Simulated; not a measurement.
Records of electronic-structure calculations.

```json
{"subject": "The energy per atom of IrS2 (Pnma)", "lattice_ang": [[19.715, 0.0, 0.0], [0.0, 3.5755, -0.0], [0.0, -0.0, 5.603]], "atoms": [["Ir", 0.804, 0.25, 0.937], ["Ir", 0.196, 0.75, 0.063], ["Ir", 0.696, 0.75, 0.437], ["Ir", 0.304, 0.25, 0.563], ["Ir", 0.5777, 0.25, 0.9258], ["Ir", 0.4223, 0.75, 0.0742], ["Ir", 0.9223, 0.75, 0.4258], ["Ir", 0.0777, 0.25, 0.5742], ["S", 0.4913, 0.25, 0.2243], ["S", 0.5087, 0.75, 0.7757], ["S", 0.0087, 0.75, 0.7243], ["S", 0.9913, 0.25, 0.2757], ["S", 0.263, 0.25, 0.1822], ["S", 0.737, 0.75, 0.8178], ["S", 0.237, 0.75, 0.6822], ["S", 0.763, 0.25, 0.3178], ["S", 0.3591, 0.25, 0.9391], ["S", 0.6409, 0.75, 0.0609], ["S", 0.1409, 0.75, 0.4391], ["S", 0.8591, 0.25, 0.5609], ["S", 0.623, 0.25, 0.5431], ["S", 0.377, 0.75, 0.4569], ["S", 0.877, 0.75, 0.0431], ["S", 0.123, 0.25, 0.9569]], "method": "plane-wave PAW DFT, PBEsol; relaxation of a reference phase for chemical potentials; PAW set soft_1", "program": "unnamed code", "settings": "cutoff 420 eV, 2×8×5 k-mesh, smearing width 0.01 eV, PAW set soft 1", "cost": "1 run, 3.6 min in all on 4 threads of Arm Neoverse V1, shared host (the runs of this entry)", "results": {"formation_energy_from_ir_fcc_and_s_pnnm": "-0.515 eV/atom", "volume_per_atom_start_and_end": "16.89 and 16.46 Å³", "cell_vectors_at_the_end_lengths": "19.715, 3.576, 5.603 Å"}}
```

[Logs are printed without paths, hosts, clocks, repeated set-up lines and the standing remarks that a program may print on its own settings, such as how far it seeks lower states.]

[Hosts, paths, dates, database ids (printed as entryN), source tags and the programs' standing remarks are cut or masked in the printed files.]
